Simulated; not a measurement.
# The hydrogen on a lattice site H_O in ZnO (P6_3mc) at charge 0

Aim: the structure, spin and electronic states of H_O in ZnO (P6_3mc) with charge 0. The model is a cell of 72 host atoms with 1 O taken out and 1 H put in.

Calculated with an electronic-structure code; plane-wave PAW DFT, r2SCAN and HSE06; relaxation and single points of a defect supercell.

## (1) The structure

The cell holds 72 atoms: 36 Zn, 35 O and 1 H. Its edges and angles: a = 9.705 Å, b = 9.705 Å, c = 10.424 Å, α = 90.0°, β = 90.0°, γ = 120.0°. It derives from ZnO (space group P6_3mc). Nearest the centre at fractional (0.556, 0.444, 0.440): H35 at 0.00 Å, Zn62 at 1.97 Å, Zn30 at 1.97 Å, Zn38 at 1.97 Å, Zn33 at 1.98 Å, O60 at 3.21 Å, O64 at 3.21 Å, O28 at 3.21 Å.

Coordinates:

```xyz
72
Lattice="9.7047 0.0000 0.0000 -4.8523 8.4045 0.0000 0.0000 0.0000 10.4244" Properties=species:S:1:pos:R:3 pbc="T T T"
Zn    1.6174    0.9338    2.6083
Zn    0.0000    1.8676    0.0022
O     1.6174    0.9338    4.5862
O     0.0000    1.8676    1.9801
Zn    1.6174    0.9338    7.8205
Zn    0.0000    1.8676    5.2144
O     1.6174    0.9338    9.7984
O     0.0000    1.8676    7.1923
Zn    0.0000    3.7353    2.6083
Zn   -1.6175    4.6692    0.0022
O     0.0000    3.7353    4.5862
O    -1.6175    4.6692    1.9801
Zn    0.0000    3.7353    7.8205
Zn   -1.6175    4.6692    5.2144
O     0.0000    3.7353    9.7984
O    -1.6175    4.6692    7.1923
Zn   -1.6175    6.5369    2.6083
Zn   -3.2349    7.4707    0.0022
O    -1.6175    6.5369    4.5862
O    -3.2349    7.4707    1.9801
Zn   -1.6175    6.5369    7.8205
Zn   -3.2349    7.4707    5.2144
O    -1.6175    6.5369    9.7984
O    -3.2349    7.4707    7.1923
Zn    4.8524    0.9338    2.6083
Zn    3.2349    1.8676    0.0022
O     4.8524    0.9338    4.5862
O     3.2349    1.8676    1.9801
Zn    4.8524    0.9338    7.8205
Zn    3.2349    1.8676    5.2144
O     4.8524    0.9338    9.7984
O     3.2349    1.8676    7.1923
Zn    3.2350    3.7353    2.6083
Zn    1.6174    4.6692    0.0022
H     3.2350    3.7353    4.5862
O     1.6174    4.6692    1.9801
Zn    3.2350    3.7353    7.8205
Zn    1.6174    4.6692    5.2144
O     3.2350    3.7353    9.7984
O     1.6174    4.6692    7.1923
Zn    1.6175    6.5369    2.6083
Zn    0.0000    7.4707    0.0022
O     1.6175    6.5369    4.5862
O     0.0000    7.4707    1.9801
Zn    1.6175    6.5369    7.8205
Zn    0.0000    7.4707    5.2144
O     1.6175    6.5369    9.7984
O     0.0000    7.4707    7.1923
Zn    8.0873    0.9338    2.6083
Zn    6.4698    1.8676    0.0022
O     8.0873    0.9338    4.5862
O     6.4698    1.8676    1.9801
Zn    8.0873    0.9338    7.8205
Zn    6.4698    1.8676    5.2144
O     8.0873    0.9338    9.7984
O     6.4698    1.8676    7.1923
Zn    6.4698    3.7353    2.6083
Zn    4.8523    4.6692    0.0022
O     6.4698    3.7353    4.5862
O     4.8523    4.6692    1.9801
Zn    6.4698    3.7353    7.8205
Zn    4.8523    4.6692    5.2144
O     6.4698    3.7353    9.7984
O     4.8523    4.6692    7.1923
Zn    4.8523    6.5369    2.6083
Zn    3.2349    7.4707    0.0022
O     4.8523    6.5369    4.5862
O     3.2349    7.4707    1.9801
Zn    4.8523    6.5369    7.8205
Zn    3.2349    7.4707    5.2144
O     4.8523    6.5369    9.7984
O     3.2349    7.4707    7.1923
```

Known beforehand: the electronic dielectric constant, (5.30, 5.30, 5.34), and the static one, (10.11, 10.11, 10.97), computed on the host (DFPT, PBEsol).

The cell's shortest repeat is 9.7 Å.

The run is spin-polarised, with the moment locked to 1 μB.

## (2) Relaxing the atoms, r2SCAN

Random displacements of about 0.05 Å break the site symmetry at the start, so that the relaxation can reach a distorted minimum if there is one. Forces are taken at one point at (¼, ¼, ¼). The electron count is odd, so at least one spin is unpaired; this run locks the moment at 1 μB.

q0_M1.relax/input.yaml

```yaml
crystal:
  lattice:
    - [3.23489536, 0.0, 0.0]
    - [-1.61744768, 2.80150156, 0.0]
    - [0.0, 0.0, 5.21220825]
  atoms:
    - { symbol: Zn, position: [0.666667, 0.333333, 0.500418] }
    - { symbol: Zn, position: [0.333333, 0.666667, 0.000418] }
    - { symbol: O, position: [0.666667, 0.333333, 0.879892] }
    - { symbol: O, position: [0.333333, 0.666667, 0.379892] }
  supercell: [3, 3, 2]
  defects: [{ substitution: { at: 34, symbol: H } }]
basis:
  ecutwfc: 500
  xc_grid: 2
hamiltonian:
  xc: r2scan
  pseudopotentials: { kind: paw, paw: { folder: soft_1 } }
kpoints:
  mp_grid: { grid: [1, 1, 1], shift: [0.25, 0.25, 0.25] }
magnetization:
  spin_polarized: true
  initial_magnetization: 1
  spin_locking: { lock_magnetization: hard }
scf:
  occupations: { method: fixed }
  max_iter: 60
output:
  forces: true
  charged_corrections:
    epsilon: [5.3, 5.3, 5.34]
    static_epsilon: [10.11, 10.11, 10.97]
    defect_position: [0.555556, 0.444444, 0.439946]
relax:
  f_tol: 0.02
  max_steps: 60
  random_displacement: { amplitude: 0.05, seed: 539 }
checkpoint:
  write: "../q0_M1.relax.run"
  compress: false
  write_wavefunctions: true
  write_every: 100000
```

On the command line:

```console
dft run input.yaml --threads 32 --pin off --max-ram 84787MiB --backend cuda --events-out ev --progress --plain --runs-dir out --max-vram 78GiB
```

Numbers of over 12 decimals in the logs are rounded to 6 here.

Output:

```text
[... repeated set-up lines and file paths are left out, and long positions are rounded to six places ...]
Warning: This run holds its total moment fixed (magnetization.spin_locking.lock_magnetization: hard) and mixes its density by anderson or broyden (scf.mixing.algorithm, typed or taken by auto). [...]
Engine: dft, aarch64-unknown-linux-gnu
Pseudopotentials: kind: paw
Pseudopotential: Zn, paw, valence charge 12, recommended cutoff 500 eV (meta_gga), soft_1/Zn.paw
Pseudopotential: O, paw, valence charge 6, recommended cutoff 500 eV (meta_gga), soft_1/O.paw
Pseudopotential: H, paw, valence charge 1, recommended cutoff 500 eV (meta_gga), soft_1/H.paw
Functional definition: r2SCAN
  parameter k0 = 0.174
  parameter k1 = 0.065
  parameter a1 = 4.9479
  exchange = r2scan_x(k0 = k0, k1 = k1, a1 = a1)
  correlation = r2scan_c
[...]
Crystal: 72 atoms, lattice volume = 850.248 Å³
Basis set: ecut = 500 eV, 21561 PW (Γ), exchange–correlation on 144×144×160 points (8 copies of the dense FFT grid, shifted against one another)
Bands: 394, of which v1, the nominal top of the filled ones, is band 322 counted from 1 (321 counted from 0)
Symmetry: 1 space group operations
k-points: 1
Non-local potential: Zn, projectors of the file, l = 0: 2, l = 1: 2, l = 2: 3, l = 3: 1
Non-local potential: O, projectors of the file, l = 0: 2, l = 1: 2, l = 2: 1
Non-local potential: H, projectors of the file, l = 0: 2, l = 1: 1
PAW form: soft (Blöchl's): semilocal exchange-correlation on the pseudo side does not see the compensation charge
PAW frozen core: Zn, regenerated for the run's functional (the file was generated under x = pbe(κ = 0.804, μ = 0.219515), c = pbe(β = 0.066725))
PAW frozen core: O, regenerated for the run's functional (the file was generated under x = pbe(κ = 0.804, μ = 0.219515), c = pbe(β = 0.066725))
PAW one-centre angular grid: Zn, 590 points (default); XC on 160 Gauss nodes
PAW one-centre angular grid: O, 302 points (default); XC on 160 Gauss nodes
PAW one-centre angular grid: H, 302 points (default); XC on 160 Gauss nodes
Initial density: superposition of atomic densities (chi_scale 0.1, normalization cell, long waves kept (reshape's long-wave potential 0.38 eV rms))
Starting moments: Σ|m| = 1 μB on 72 of 72 sites
Initial wavefunctions: pseudopotential atomic-orbital guess
[...]
Functional: x = r2scan, c = r2scan; τ floored in thin density (d = 2e-4 eV/Å³)
SCF iter   1: F=—  HF=-139679.467388 eV  |Δ(HF+E_count)|=         —  Δρ=6.27e-2 (↑6.04e-2 ↓6.27e-2)  dr2=6.83e1  dr2_τ=3.48e-1  dr2_m=2.10e-2  M=1.000 μB ∫|m|=1.001 μB  Hψ=2880
preconditioner: auto → Resta (q_TF=auto, 2.604 Å⁻¹)  ε∞=5.8  [insulator: Δε(μ)=0.444 eV  Ē_g=14.785 eV  n_scr=242 (ndim 8)  ℏωp=32.3 eV  f_vac=0.000  ε∞_Penn≈5.8]
spin=Collinear: Resta preconditioning applied to the charge; magnetization (m = ρ↑ − ρ↓) channel mixes plain (no charge-response kernel on spin).
SCF iter   2: F=—  HF=-139664.591736 eV  |Δ(HF+E_count)|=    1.49e1  Δρ=3.26e-2 (↑3.26e-2 ↓3.24e-2)  dr2=2.20e1  dr2_τ=8.68e-2  dr2_m=8.87e-4  M=1.000 μB ∫|m|=1.053 μB  Hψ=1444  κ⁻¹=1.0e0(r=1)
[...]
SCF iter  13: F=-139661.939989 eV  HF=-139661.939988 eV  |Δ(HF+E_count)|=   1.10e-6  Δρ=7.76e-6 (↑7.46e-6 ↓7.76e-6)  dr2=9.57e-7  dr2_τ=1.67e-8  dr2_m=3.97e-9  M=1.000 μB ∫|m|=1.057 μB  Hψ=2012
SCF 1 converged in 13 iterations: F = -139661.939989 eV  dr2 = 9.57e-7
  greatest PAW one-centre occupation: 0.988 electrons in one spin orbital (limit 2), on the Zn atom at site 29 (counted from 0), in its partial waves of l = 2
relax step   1: F+E_penalty+E_count = -139661.93998866 eV  Δ(F+E_penalty+E_count) = +0.000e0 eV  max|allowed force component| = 1.285e0 eV/Å  Δτ_max = 0.0000 Å  (13 SCF iters, dr2 threshold 1.00e-5 eV, accepted)
[... the SCF cycles and remarks between the steps are left out from here to the last step ...]
relax step   2: F+E_penalty+E_count = -139662.60518372 eV  Δ(F+E_penalty+E_count) = -6.652e-1 eV  max|allowed force component| = 7.845e-1 eV/Å  Δτ_max = 0.0423 Å  (7 SCF iters, dr2 threshold 1.00e-4 eV, accepted)
relax step   3: F+E_penalty+E_count = -139663.04583081 eV  Δ(F+E_penalty+E_count) = -4.406e-1 eV  max|allowed force component| = 7.359e-2 eV/Å  Δτ_max = 0.0498 Å  (8 SCF iters, dr2 threshold 3.85e-5 eV, accepted)
[...]
SCF iter   1: F=—  HF=-139663.044756 eV  |Δ(HF+E_count)|=         —  Δρ=4.51e-4 (↑4.29e-4 ↓4.51e-4)  dr2=3.36e-3  dr2_τ=5.55e-3  dr2_m=4.57e-6  M=1.000 μB ∫|m|=1.053 μB  Hψ=1786
[...]
SCF iter   9: F=-139663.051464 eV  HF=-139663.051464 eV  |Δ(HF+E_count)|=   1.95e-7  Δρ=1.01e-6 (↑9.82e-7 ↓1.01e-6)  dr2=2.51e-8  dr2_τ=2.21e-10  dr2_m=2.50e-10  M=1.000 μB ∫|m|=1.053 μB  Hψ=2070
SCF 4 converged in 9 iterations: F = -139663.051464 eV  dr2 = 2.51e-8
relax step   4: F+E_penalty+E_count = -139663.05146395 eV  Δ(F+E_penalty+E_count) = -5.633e-3 eV  max|allowed force component| = 1.522e-2 eV/Å  Δτ_max = 0.0077 Å  (9 SCF iters, accepted)
[...]
NSCF: frozen V_eff on 1 k-points
the band table was solved once a step of the walk had ended and its energy, with any forces and stress, was formed, with the checks that follow a solve (3927 applications of the Hamiltonian). They found nothing against the state; [...]
[...]
iter 1 solved again at ethr=4.09e-12 eV; its pass at ethr=3.10e-3 eV (dr2=2.63e-8 eV) is discarded
SCF iter   1: F=—  HF=-139663.051464 eV  |Δ(HF+E_count)|=         —  Δρ=1.01e-6 (↑9.82e-7 ↓1.01e-6)  dr2=2.51e-8  dr2_τ=2.21e-10  dr2_m=2.50e-10  M=1.000 μB ∫|m|=1.053 μB  Hψ=2837
[...]
SCF iter   2: F=-139663.051464 eV  HF=-139663.051464 eV  |Δ(HF+E_count)|=   6.34e-9  Δρ=7.34e-7 (↑7.34e-7 ↓7.31e-7)  dr2=1.51e-8  dr2_τ=1.08e-10  dr2_m=1.76e-11  M=1.000 μB ∫|m|=1.053 μB  Hψ=1439
SCF 5 converged in 2 iterations: F = -139663.051464 eV  dr2 = 1.51e-8
[...]
NSCF: frozen V_eff on 1 k-points
the band table was solved once a step of the walk had ended and its energy, with any forces and stress, was formed, with the checks that follow a solve (3016 applications of the Hamiltonian). They found nothing against the state; [...]
SCF converged after 2 iterations
Stability not checked: this state was not tested for a lower state beside it, because the mixer in use, unlike msr1, does not test its closes by its own steps (another_mixer; see scf.mixing.algorithm and scf.lower_state_search)
Magnetization: 1.0000 μB (322.0000 up, 321.0000 down)
Absolute magnetization: 1.0687 μB (∫|ρ↑−ρ↓|, with the PAW one-centre terms)
Spin contamination: 0.0003 ħ² per cell (⟨S²⟩ above its minimum at these occupations)
Per-site moments (μB) at R_I (Å): [(0.00213114, 0.809468), (0.00179267, 0.811815), (0.00754239, 0.797190), [... 6 left out ...]
Free energy (F): -139663.051464 eV
Harris-Foulkes:  -139663.051464 eV  (|F-HF|=7.83e-9)
Internal energy: -139663.051464 eV  (E = F + TS)
E sigma→0 (E₀):  -139663.051464 eV
Fermi energy:    9.367639 (↑ 9.367639, ↓ 6.649271) eV
--- Per-component energies (eV) ---
  E_band       = 817.001417
  E_kinetic    = 11182.929709
  E_local      = -80130.336518  (includes V_loc(G=0)·N_el)
  E_nonlocal   = 31753.522427
  E_hartree    = 30250.966107
  E_xc         = -4982.943157
  E_vxc        = -5396.379463  (∫ρ·V_xc dr)
  E_paw        = -74835.722495  (= ΣΔE_a)
  E_vpaw       = -17411.821842  (= ΣTr[D̂ρ^β])
  E_aug_tail   = 0.011529  (compensation charges beyond the density's cutoff)
  E_vtau       = 317.144657  (kinetic-family band-sum trace: ∫τ·v_τ [+ j·A + Jᵃ·Aᵃ] dr)
  E_ewald      = -52893.786918
  E_core_change = -7.692147  (= ΣΔE_core)
  E_smearing   = -0.000000  (= −TS)
  E_closure    = -0.000000  (closes the sum)
  Σ components = -139663.051464   (vs F -139663.051464, Δ=0.00e0)
--- Forces (eV/Å), atoms counted from 1 ---
  atom   1  Zn    -0.00181538    -0.00652580     0.00445589
  atom   2  Zn    -0.00468675    -0.00002118    -0.01307123
  [... 4 atoms left out ...]
  [... 66 more lines of this table ...]
  max |Σ_I F_I| component: 2.59e-2 eV/Å
--- Band table (eV) ---
  k-point 0 ↑: bands = ["-12.1625", "-12.0455", "-12.0390", "-11.9922", "-11.8921", "-11.8683", "-11.7908", "-11.7762", "-11.7255", [... rest cut ...]
  k-point 0 ↓: bands = ["-12.1408", "-12.0235", "-12.0170", "-11.9709", "-11.8704", "-11.8469", "-11.7683", "-11.7541", "-11.7040", [... rest cut ...]
--- Relaxed structure (4 steps of the walk, 4 accepted, 0 SCFs on fresh bases) ---
  F+E_penalty+E_count = -139663.05146395 eV   max|allowed force component| = 1.522e-2 eV/Å
  atoms:
    - { symbol: Zn, position: [0.219765, 0.109593, 0.249175] }
    - { symbol: Zn, position: [0.111101, 0.222185, -0.000762] }
    [... 4 atoms left out ...]
  [... 66 more lines of this table ...]
```

The job ended after 8.2 s (1 × NVIDIA GB200 with 32 threads of Arm Neoverse V2, shared host; peak memory 2.4 GiB; 26 s of CPU time).

Relaxation path:

```csv
step,energy less that of the first step (eV),largest force component (eV/Å)
1,0.0000,1.2855
2,-0.6652,0.7845
3,-1.1058,0.0736
4,-1.1115,0.0152
```

The atoms that moved most (Å, from the sites as typed, ahead of the random displacement):

```csv
atom,dx,dy,dz,length
Zn30,-0.008,-0.058,0.006,0.059
Zn62,0.036,0.037,0.023,0.057
O60,-0.024,-0.012,0.044,0.051
Zn37,0.004,-0.001,0.049,0.049
O36,0.011,-0.006,0.041,0.043
Zn38,-0.031,0.027,0.014,0.043
O28,-0.001,0.008,0.038,0.039
O32,0.002,0.023,-0.030,0.038
```

The largest force component ends at 0.0152 eV/Å, within the tolerance of 0.02 eV/Å. The energy fell by 1.11 eV, counted from the randomly displaced start.

Neighbours of H35 at the end:

```csv
atom,distance (Å)
Zn38,1.998
Zn33,2.010
Zn62,2.032
Zn30,2.036
O36,3.157
O60,3.160
O40,3.165
O32,3.173
O28,3.176
O64,3.187
O11,3.196
O43,3.199
O67,3.217
O59,3.218
O3,3.219
O27,3.227
```

## (3) Single point

The relaxed structure is kept and the sampling changed to a 2×2×2 shifted mesh. This run also reports how far each state near the gap is spread, and the spin density at the nuclei.

The sampling is now a 2×2×2 shifted mesh.

q0_M1.semi/input.yaml

```yaml
crystal:
  checkpoint: "../q0_M1.relax.run"
  host: checkpoint
basis:
  ecutwfc: 500
  xc_grid: 2
hamiltonian:
  xc: r2scan
  pseudopotentials: { kind: paw, paw: { folder: soft_1 } }
kpoints:
  mp_grid: { grid: [2, 2, 2], shift: [0.5, 0.5, 0.5] }
magnetization:
  spin_polarized: true
  initial_magnetization: 1
  spin_locking: { lock_magnetization: hard }
scf:
  occupations: { method: fixed }
  max_iter: 60
output:
  forces: true
  charged_corrections:
    epsilon: [5.3, 5.3, 5.34]
    static_epsilon: [10.11, 10.11, 10.97]
    defect_position: [0.555556, 0.444444, 0.439946]
  eigenvalues: true
  eigenstates: { localisation: true }
  efg: {}
checkpoint:
  read: "../q0_M1.relax.run"
  write: "../q0_M1.semi.run"
  compress: false
  write_wavefunctions: false
  write_every: 100000
```

Output:

```text
[...]
crystal.checkpoint: the structure is that of <dir>, a `relax` run, at its step 4: its result, under r2scan at a charge of 0 e; 72 atoms read, 0 with a starting moment; crystal.structure_sha256 for this input is
[...]
device memory: the entry about to start is reckoned to put 25.6 GiB on a device that reports 165.5 GiB free (of which the cap on the GPU budget leaves the run 78.0 GiB)
GPU FFT provider: cuFFT
GPU libraries: cuBLAS 13.8.1, cuFFT 12.4.0, cuSOLVER 12.3.2
GPU matrix products: emulated (plane waves: as basis.precision tells), large ones in fixed point in workspaces of 1.00 GiB
Crystal: 72 atoms, lattice volume = 850.248 Å³
Basis set: ecut = 500 eV, 21561 PW (Γ), exchange–correlation on 144×144×160 points (8 copies of the dense FFT grid, shifted against one another)
Bands: 394, of which v1, the nominal top of the filled ones, is band 322 counted from 1 (321 counted from 0)
Symmetry: 1 space group operations
[...]
k-points: 4 of 8 (time reversal used)
[...]
Stability of the state it starts from, as read at its close in the collinear treatment: not read, because the mixer in use, unlike msr1, does not test its closes by its own steps (another_mixer); its run was given moments
Starting moments: Σ|m| = 1 μB on 72 of 72 sites; this step starts from the density that it was given
[...]
GPU buffer pool allocated for 414720 grid points (all kernels)
GPU transforms: local potential and band sums: pruned to the plane-wave sphere, on 72×72×80
[...]
SCF iter  12: F=-139662.824481 eV  HF=-139662.824481 eV  |Δ(HF+E_count)|=   4.19e-9  Δρ=7.28e-7 (↑7.22e-7 ↓7.28e-7)  dr2=1.24e-8  dr2_τ=5.83e-11  dr2_m=9.22e-11  M=1.000 μB ∫|m|=1.030 μB  Hψ=7597
SCF 1 converged in 12 iterations: F = -139662.824481 eV  dr2 = 1.24e-8
[...]
this state was not tested for a lower state beside it, because the mixer in use, unlike msr1, does not test its closes by its own steps (another_mixer; see scf.mixing.algorithm and scf.lower_state_search)
SCF converged after 12 iterations
Magnetization: 1.0000 μB (322.0000 up, 321.0000 down)
Absolute magnetization: 1.0440 μB (∫|ρ↑−ρ↓|, with the PAW one-centre terms)
[...]
Per-site moments (μB) at R_I (Å): [(0.00206116, 0.809468), (0.00198048, 0.811815), (0.00898781, 0.797190), [... 6 left out ...]
Free energy (F): -139662.824481 eV
[...]
Internal energy: -139662.824481 eV  (E = F + TS)
E sigma→0 (E₀):  -139662.824481 eV
Fermi energy:    9.159721 (↑ 9.378818, ↓ 6.785564) eV
[...]
--- Forces (eV/Å), atoms counted from 1 ---
  atom   1  Zn    -0.02447065    -0.00471571    -0.05167818
  atom   2  Zn    -0.00255104     0.00391584    -0.02461328
  [... 4 atoms left out ...]
  [... 66 more lines of this table ...]
  max |Σ_I F_I| component: 2.51e-2 eV/Å
--- PAW observables at the nuclei: V_zz in 10²¹ V/m², potentials from the cell's mean, atoms counted from 1 ---
  [...]
--- Band table (eV; the first three rows and the last of 8) ---
[...]
```

Wall time 9.4 s (1 × NVIDIA GB200 with 32 threads); peak memory 2.4 GiB.

In the SCF lines HF is the Harris–Foulkes energy and dr2 the Hartree energy of the density residual, in eV; the loop may stop once dr2 is under the threshold and the program's other checks hold. Hψ counts applications of the Hamiltonian.

Under r2SCAN at a 2×2×2 shifted mesh the largest force component on this structure is 0.07 eV/Å.

States next to the filling edge at the first k-point, on the run's own zero (eigenstates.tsv). The participation number counts the atoms that a state is spread over, of 72; bands count from 0.

```csv
spin,band,energy (eV),occupation,participation,largest share on,share
down,315,6.367,1.00,47.7,O72,0.05
down,316,6.426,1.00,52.8,O47,0.04
down,317,6.444,1.00,49.8,O44,0.03
down,318,6.460,1.00,49.7,O31,0.05
down,319,6.577,1.00,54.6,O55,0.03
down,320,6.665,1.00,50.6,O23,0.04
down,321,9.419,0.00,67.3,Zn62,0.03
down,322,10.115,0.00,50.3,Zn38,0.05
down,323,10.154,0.00,48.7,H35,0.05
down,324,10.709,0.00,60.6,H35,0.03
down,325,10.817,0.00,33.1,H35,0.09
up,316,6.409,1.00,52.7,O47,0.04
up,317,6.428,1.00,49.5,O44,0.03
up,318,6.442,1.00,49.7,O31,0.05
up,319,6.560,1.00,54.7,O55,0.03
up,320,6.648,1.00,50.6,O23,0.04
up,321,9.373,1.00,66.9,Zn62,0.03
up,322,10.077,0.00,51.1,Zn38,0.05
up,323,10.113,0.00,49.5,H35,0.05
up,324,10.669,0.00,60.8,Zn69,0.03
up,325,10.773,0.00,32.7,H35,0.09
up,326,11.024,0.00,47.8,Zn38,0.06
```

The largest moments in the atoms' spheres: H35 0.01, O20 0.01, O52 0.01, O68 0.01, O4 0.01, O56 0.01 μB.

Contact couplings A = (2/3) μ0 ge μB gN μN ρs / (2S h), for each element's most abundant magnetic isotope:

```csv
atom,isotope,distance from the centre (Å),contact spin density (e/Å³),A (MHz)
O3,17O,3.22,0.610,-54.8
O67,17O,3.22,0.609,-54.7
Zn62,67Zn,2.03,1.15,47.7
Zn22,67Zn,4.98,1.14,47.2
Zn30,67Zn,2.03,1.13,46.8
O24,17O,5.58,0.514,-46.2
O20,17O,5.59,0.514,-46.2
O19,17O,5.60,0.506,-45.5
O51,17O,5.60,0.497,-44.7
O7,17O,6.12,0.454,-40.8
```

(Continued in part 2 of 2.)

[Logs are printed without paths, hosts, clocks, repeated set-up lines and the standing remarks that a program may print on its own settings, such as how far it seeks lower states.]

[Hosts, paths, dates, database ids (printed as entryN), source tags and the programs' standing remarks are cut or masked in the printed files.]

[A defect's name tells the site on which it was built; relaxed atoms can leave that site.]

[For some hosts the program warned that the k-mesh of the response run may be too coarse for force constants and the static dielectric constant; such warnings are not shown here.]
